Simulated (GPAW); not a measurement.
# Optical spectrum of Mg2NCl, level by level, part 2 of 2

How far do the settings move the optical read-outs of Mg2NCl?

GPAW 26.7.0; DFT, PBE, plane-wave PAW (GPAW data sets), scalar-relativistic, RPA, optical limit.

So far, electronic dielectric constant ε∞, mean over x, y and z (by symmetry where fewer were run): step 4 (dielectric function, RPA) 4.38.

**7. Fewer bands**

Transitions reach only as high as the empty bands summed, and the bands left out also lower the static response.

Contents of df.py:

```python
from gpaw.response.df import DielectricFunction

df = DielectricFunction('full.gpw', frequencies={'type': 'nonlinear', 'domega0': 0.03, 'omega2': 8},
                        ecut=50,
                        eta=0.15,
                        nbands=25,
                        txt='df.txt')
for direction in ['x']:
    df.get_dielectric_function(xc='RPA', direction=direction, filename=f'df_{direction}.csv')
```

Command:

```console
> OMP_NUM_THREADS=1 python df.py
```

Numbers of over 12 decimals in the logs are rounded to 6 here.

Log:

```text
Using integrator: PointIntegrator
NonLinearFrequencyDescriptor(from 0.000 to 89.005 eV, 530 points)
Nonperiodic BCs:  [False False False]
Using integrator: PointIntegrator
NonLinearFrequencyDescriptor(from 0.000 to 89.005 eV, 530 points)
Nonperiodic BCs:  [False False False]

Calculating chi0 body with:
    Ground state adapter containing:
    Number of spins: 1
    Number of kpoints: 1000
    Number of irreducible kpoints: 116
    Number of completely occupied states: 16
    Number of partially occupied states: 16

    Linear response parametrization:
    q_c: [0.0, 0.0, 0.0]
[...]
Calculating chi0 optical extensions with:
    Ground state adapter containing:
    Number of spins: 1
    Number of kpoints: 1000
    Number of irreducible kpoints: 116
    Number of completely occupied states: 16
    Number of partially occupied states: 16

    Linear response parametrization:
    Number of frequency points: 530
    Planewave cutoff: 50.0
    Number of bands: 25
    Number of planewaves: 43
    Broadening (eta): 0.15
Integrating chi0 head and wings.

Symmetries of q_c:
    Direct symmetries (Uq -> q): 12
    Indirect symmetries (TUq -> q): 0
In total 12 allowed symmetries.

116 groups of equivalent kpoints. 88.4% reduction.

Integral kind: spectral function wings
```

Run time: 21 s. Hardware: 1 thread of Intel Xeon 6975P-C (Granite Rapids), shared host; peak memory 0.31 GiB.

Numbers from this step:

* electronic dielectric constant ε∞ along x: 4.190

The runs together. Table of Im ε by photon energy; read off at these points:

```
photon energy (eV)  base run  fewer bands
               0.0         0            0
               1.0    0.0339       0.0338
               2.0     0.236        0.235
               3.0     0.911        0.906
               4.0      1.55         1.54
               5.0      3.19         3.18
               6.0      3.80         3.81
               7.0      3.05         3.07
               7.6      4.10         4.13
               8.0      3.58         3.59
               9.0      3.88         3.80
              10.0      4.45         4.37
              11.0      2.92            -
              12.0      2.45            -
              13.0      2.60            -
              14.0      1.87            -
              15.0      1.31            -
              16.0     0.891            -
              17.0     0.837            -
              18.0     0.539            -
              19.0     0.483            -
              20.0     0.330            -
              21.0     0.352            -
              22.0     0.292            -
              23.0     0.395            -
              24.0     0.388            -
              25.0     0.334            -
              26.0     0.325            -
              27.0     0.334            -
```

ε∞ along x goes from 4.27 to 4.19, at about the same cost with the bands' step included (this step alone took 21 s, against 44 s). The two runs hold different numbers of directions, so their times don't compare closely.

**8. Bootstrap kernel with scissors of 1.5 eV**

The bootstrap kernel takes its long-range strength from the dielectric function itself, with no typed parameter.

This step: DFT, PBE, plane-wave PAW (GPAW data sets), scalar-relativistic, linear-response TDDFT with the bootstrap kernel, optical limit (GPAW 26.7.0).

Contents of df.py:

```python
from gpaw.response.df import DielectricFunction

df = DielectricFunction('full.gpw', frequencies={'type': 'nonlinear', 'domega0': 0.03, 'omega2': 8},
                        ecut=50,
                        eta=0.15,
                        nbands=45,
                        eshift=1.5,
                        txt='df.txt')
for direction in ['x']:
    df.get_dielectric_function(xc='Bootstrap', direction=direction, filename=f'df_{direction}.csv')
```

Command:

```console
> OMP_NUM_THREADS=1 python df.py
```

Log:

```text
Using integrator: PointIntegrator
NonLinearFrequencyDescriptor(from 0.000 to 106.549 eV, 546 points)
Nonperiodic BCs:  [False False False]
Using integrator: PointIntegrator
NonLinearFrequencyDescriptor(from 0.000 to 106.549 eV, 546 points)
Nonperiodic BCs:  [False False False]

Calculating chi0 body with:
    Ground state adapter containing:
    Number of spins: 1
    Number of kpoints: 1000
    Number of irreducible kpoints: 116
    Number of completely occupied states: 16
    Number of partially occupied states: 16

    Linear response parametrization:
[...]
Calculating chi0 optical extensions with:
    Ground state adapter containing:
    Number of spins: 1
    Number of kpoints: 1000
    Number of irreducible kpoints: 116
    Number of completely occupied states: 16
    Number of partially occupied states: 16

    Linear response parametrization:
    Number of frequency points: 546
    Planewave cutoff: 50.0
    Number of bands: 45
    Number of planewaves: 43
    Broadening (eta): 0.15
Integrating chi0 head and wings.

Symmetries of q_c:
    Direct symmetries (Uq -> q): 12
    Indirect symmetries (TUq -> q): 0
In total 12 allowed symmetries.

116 groups of equivalent kpoints. 88.4% reduction.

Integral kind: spectral function wings
```

Run time: 45 s. Hardware: 1 thread; peak memory 0.32 GiB.

Numbers from this step:

| Quantity | Value |
| --- | --- |
| electronic dielectric constant ε∞ along x | 4.416 |
| centre of weight of the strongest loss peak in the window | 20.51 eV |

The Im ε has structure finer than the step of the table below, so its rows give means over 1 eV, whole bins alone (the curve runs from 0 to 27.1 eV). Peaks (eV: height): base run 5.9: 3.83, 7.6: 4.11, 10.0: 4.49; bootstrap kernel with scissors of 1.5 eV 6.7: 6.28, 9.0: 5.10.

The runs together. The Im ε by photon energy; means over each step:

```
photon energy (eV)  base run  bootstrap kernel with scissors of 1.5 eV
                 1    0.0362                                    0.0210
                 2     0.298                                    0.0528
                 3     0.831                                     0.171
                 4      1.46                                      1.19
                 5      3.20                                      2.14
                 6      3.72                                      4.62
                 7      3.26                                      5.66
                 8      3.71                                      4.38
                 9      3.92                                      4.45
                10      4.17                                      4.22
                11      3.02                                      4.14
                12      2.57                                      2.96
                13      2.57                                      2.34
                14      1.90                                      2.29
                15      1.34                                      1.81
                16     0.912                                      1.25
                17     0.787                                     0.873
                18     0.562                                     0.739
                19     0.495                                     0.542
                20     0.356                                     0.478
                21     0.346                                     0.382
                22     0.306                                     0.305
                23     0.375                                     0.302
                24     0.376                                     0.329
                25     0.339                                     0.362
                26     0.322                                     0.347
```

ε∞ along x goes from 4.27 to 4.42 and the centre of weight of the strongest loss peak goes from 19.1 to 20.5 eV, at about the same cost with the bands' step included (this step alone took 45 s, against 44 s). Kernel and scissors change together here, so their effects are mixed. The two runs hold different numbers of directions, so their times don't compare closely.

**9. Coarser mesh, 4×4×4**

A change of the response mesh tests the sum over the zone.

This step: DFT, PBE, plane-wave PAW (GPAW data sets), scalar-relativistic, bands at fixed density (GPAW 26.7.0).

Contents of nscf.py:

```python
from ase.dft.bandgap import bandgap
from gpaw import GPAW, FermiDirac

calc = GPAW('gs.gpw').fixed_density(kpts={'size': (4, 4, 4), 'gamma': True}, nbands=51, convergence={'bands': 45},
                                    occupations=FermiDirac(0.001), txt='nscf.txt')
print('gap (eV)', bandgap(calc, output=None)[0])
print('direct gap (eV)', bandgap(calc, direct=True, output=None)[0])
print('top band over the Fermi level (eV)', min(calc.get_eigenvalues(kpt=k)[44] for k in range(len(calc.get_ibz_k_points()))) - calc.get_fermi_level())
calc.write('full.gpw', mode='all')
```

Command:

```console
> OMP_NUM_THREADS=1 python nscf.py
```

Log:

```text
Diagonalizing LCAO Hamiltonian
Converting LCAO to pw mode
convergence criteria:
- Maximum integral of absolute [eigenst]ate change: 4e-08 eV^2 / valence electron
maximum number of iterations: 150

SCF iterations
|iter     |      energy | eigst |  dens |
|iter:   1||             | +3.33 |       |
|iter:   2||             | +2.29 |       |
|iter:   3||             | +1.45 |       |
[...]
|iter:  11||             | -6.29 |       |
|iter:  12||             | -7.24 |       |
|iter:  13||             | -7.72c|       |
SCF steps: 13
  __  _  _
 | _ |_)|_||  |
 |__||  | ||/\| - 26.7.0

Versions:
  Python: 3.12.14
  ASE:    3.29.0
  Numpy:  2.5.5
  Scipy:  1.18.1
  Libxc:  7.0.0

Input parameters:
  mode=PW(ecut=450.000000),
  convergence={'bands': 45},
  gpts=array([32, 32, 32]),
  kpts=MonkhorstPack(size=(4, 4, 4), gamma=True),
  maxiter=150,
  nbands=51,
  occupations=Occupations(name='fermi-dirac', width=0.001, fixmagmom=False),
  parallel={},
  xc=XC(name='PBE')

--- standard output ---
gap (eV) 2.169102
direct gap (eV) 2.169102
top band over the Fermi level (eV) 27.517441
```

Wall time 17 s (1 thread); peak memory 0.22 GiB.

Read-outs, printed or worked out from the files:

| Quantity | Value |
| --- | --- |
| gap on the k-mesh | 2.169 eV |

Against step 3 (now k-mesh 4×4×4), the gap on the k-mesh goes from 2.16 to 2.17 eV.

**10. Dielectric function on the coarser mesh, 4×4×4**

The spectrum is a sum over the zone, so the mesh is the first thing to converge.

This step: DFT, PBE, plane-wave PAW (GPAW data sets), scalar-relativistic, RPA, optical limit (GPAW 26.7.0).

Contents of df.py:

```python
from gpaw.response.df import DielectricFunction

df = DielectricFunction('full.gpw', frequencies={'type': 'nonlinear', 'domega0': 0.03, 'omega2': 8},
                        ecut=50,
                        eta=0.15,
                        nbands=45,
                        txt='df.txt')
for direction in ['x']:
    df.get_dielectric_function(xc='RPA', direction=direction, filename=f'df_{direction}.csv')
```

Command:

```console
> OMP_NUM_THREADS=1 python df.py
```

Log:

```text
Using integrator: PointIntegrator
NonLinearFrequencyDescriptor(from 0.000 to 106.549 eV, 546 points)
Nonperiodic BCs:  [False False False]
Using integrator: PointIntegrator
NonLinearFrequencyDescriptor(from 0.000 to 106.549 eV, 546 points)
Nonperiodic BCs:  [False False False]

Calculating chi0 body with:
    Ground state adapter containing:
    Number of spins: 1
    Number of kpoints: 64
    Number of irreducible kpoints: 13
    Number of completely occupied states: 16
    Number of partially occupied states: 16

    Linear response parametrization:
    q_c: [0.0, 0.0, 0.0]
[...]
Calculating chi0 optical extensions with:
    Ground state adapter containing:
    Number of spins: 1
    Number of kpoints: 64
    Number of irreducible kpoints: 13
    Number of completely occupied states: 16
    Number of partially occupied states: 16

    Linear response parametrization:
    Number of frequency points: 546
    Planewave cutoff: 50.0
    Number of bands: 45
    Number of planewaves: 43
    Broadening (eta): 0.15
Integrating chi0 head and wings.

Symmetries of q_c:
    Direct symmetries (Uq -> q): 12
    Indirect symmetries (TUq -> q): 0
In total 12 allowed symmetries.

13 groups of equivalent kpoints. 79.6875% reduction.

Integral kind: spectral function wings
```

The job ended after 6.1 s (1 thread; peak memory 0.31 GiB).

Numbers from this step:

| Property | Result |
| --- | --- |
| electronic dielectric constant ε∞ along x | 5.052 |
| centre of weight of the strongest loss peak in the window | 19.44 eV |

The sum runs over mesh points 0.55 Å⁻¹ apart with no interpolation, so peaks are partly noise of the mesh and static values carry its error.

The Im ε has structure finer than the step of the table below, so its rows give means over 0.5 eV, whole bins alone (the curve runs from 0 to 27.1 eV). Peaks (eV: height): base run 5.92: 3.83, 7.55: 4.11, 9.96: 4.49; dielectric function on the coarser mesh, 4×4×4 4.42: 5.23, 5.37: 5.33, 6.55: 5.20, 7.61: 5.44, 8.64: 4.48, 9.62: 5.18, 10.10: 4.52.

The runs together. Im ε against photon energy; means over each step:

```
photon energy (eV)  base run  dielectric function on the coarser mesh, 4×4×4
               0.5    0.0151                                          0.0328
               1.0    0.0344                                          0.0843
               1.5    0.0712                                           0.240
               2.0     0.276                                            1.83
               2.5     0.549                                            1.13
               3.0     0.941                                            1.93
               3.5      1.02                                            1.15
               4.0      1.50                                            1.35
               4.5      2.10                                            4.61
               5.0      3.31                                            3.69
               5.5      3.69                                            4.23
               6.0      3.78                                            2.92
               6.5      3.46                                            4.44
               7.0      3.09                                            4.50
               7.5      3.82                                            4.62
               8.0      3.63                                            3.08
               8.5      3.72                                            3.99
               9.0      3.92                                            3.82
               9.5      4.11                                            4.63
              10.0      4.36                                            4.21
              10.5      3.47                                            3.59
              11.0      2.95                                            2.30
              11.5      2.78                                            1.59
              12.0      2.48                                            2.30
              12.5      2.72                                            2.26
              13.0      2.58                                            2.76
              13.5      2.32                                            2.29
              14.0      1.87                                            2.06
              14.5      1.57                                            2.10
              15.0      1.33                                            1.11
              15.5      1.07                                            1.29
              16.0     0.892                                            1.15
              16.5     0.877                                            1.10
              17.0     0.814                                           0.986
              17.5     0.616                                           0.764
              18.0     0.548                                           0.481
              18.5     0.561                                           0.414
              19.0     0.485                                           0.313
              19.5     0.442                                           0.507
              20.0     0.339                                           0.333
              20.5     0.328                                           0.203
              21.0     0.352                                           0.212
              21.5     0.324                                           0.234
              22.0     0.296                                           0.250
              22.5     0.341                                           0.335
              23.0     0.388                                           0.430
              23.5     0.370                                           0.414
              24.0     0.383                                           0.412
              24.5     0.363                                           0.381
              25.0     0.336                                           0.376
              25.5     0.325                                           0.409
              26.0     0.323                                           0.350
              26.5     0.318                                           0.317
```

ε∞ along x goes from 4.27 to 5.05 and the centre of weight of the strongest loss peak goes from 19.1 to 19.4 eV, in 12 % of the base run's time with the bands' step included (this step alone took 6.1 s, against 44 s). The two runs hold different numbers of directions, so their times don't compare closely.

**11. Cost and result**

Missteps, static runs and runs along another axis are left out of this table.

Times include the step that made the bands; memory is that of the last step alone.

Times are for 1 thread of Intel Xeon 6975P-C (Granite Rapids), shared host. The runs compared:

```
no.                                             run  electronic dielectric constant ε∞ along x     time  memory (GiB)
  1                        dielectric function, RPA                                      4.274  3.1 min          0.32
  2                                     fewer bands                                      4.190  2.7 min          0.31
  3        bootstrap kernel with scissors of 1.5 eV                                      4.416  3.1 min          0.32
  4  dielectric function on the coarser mesh, 4×4×4                                      5.052     23 s          0.31
```

**12. What came out**

* electronic dielectric constant ε∞, mean over x, y and z (by symmetry where fewer were run) (RPA): 4.38
* centre of weight of the strongest loss peak in the window, first axis: 19.1 eV

In words: ε∞, missteps apart, moves most in “dielectric function on the coarser mesh, 4×4×4, E ∥ x” (+18 %), “bootstrap kernel with scissors of 1.5 eV, E ∥ x” (+3 %) and “fewer bands, E ∥ x” (-2 %). It changes by under 1 % in “local-field cutoff, 100 eV, E ∥ z”. On the mesh the gap is 2.16 eV and the least direct gap 2.17 eV. Across the runs of step 11 the electronic dielectric constant ε∞ along x runs from 4.19 (fewer bands) to 5.05 (dielectric function on the coarser mesh, 4×4×4), while the wall time spans a factor of 8.2. In the base spectrum excitons and phonon-assisted transitions are missing; PBE gaps are as a rule too small, which pulls the onset down and ε∞ up. Long-range and bootstrap kernels model the attraction of electron and hole only roughly. The curves end at 27 eV, about where the summed bands run out. In the base run the sum runs over mesh points 0.22 Å⁻¹ apart with no interpolation, so peaks are partly noise of the mesh and static values carry its error.

[Machine, clock and banner lines and Python warnings are left out of the logs.]

[Logs are printed without paths, hosts, clocks, repeated set-up lines and the standing remarks that a program may print on its own settings, such as how far it seeks lower states.]

[Hosts, paths, dates, database ids (printed as entryN), source tags and the programs' standing remarks are cut or masked in the printed files.]
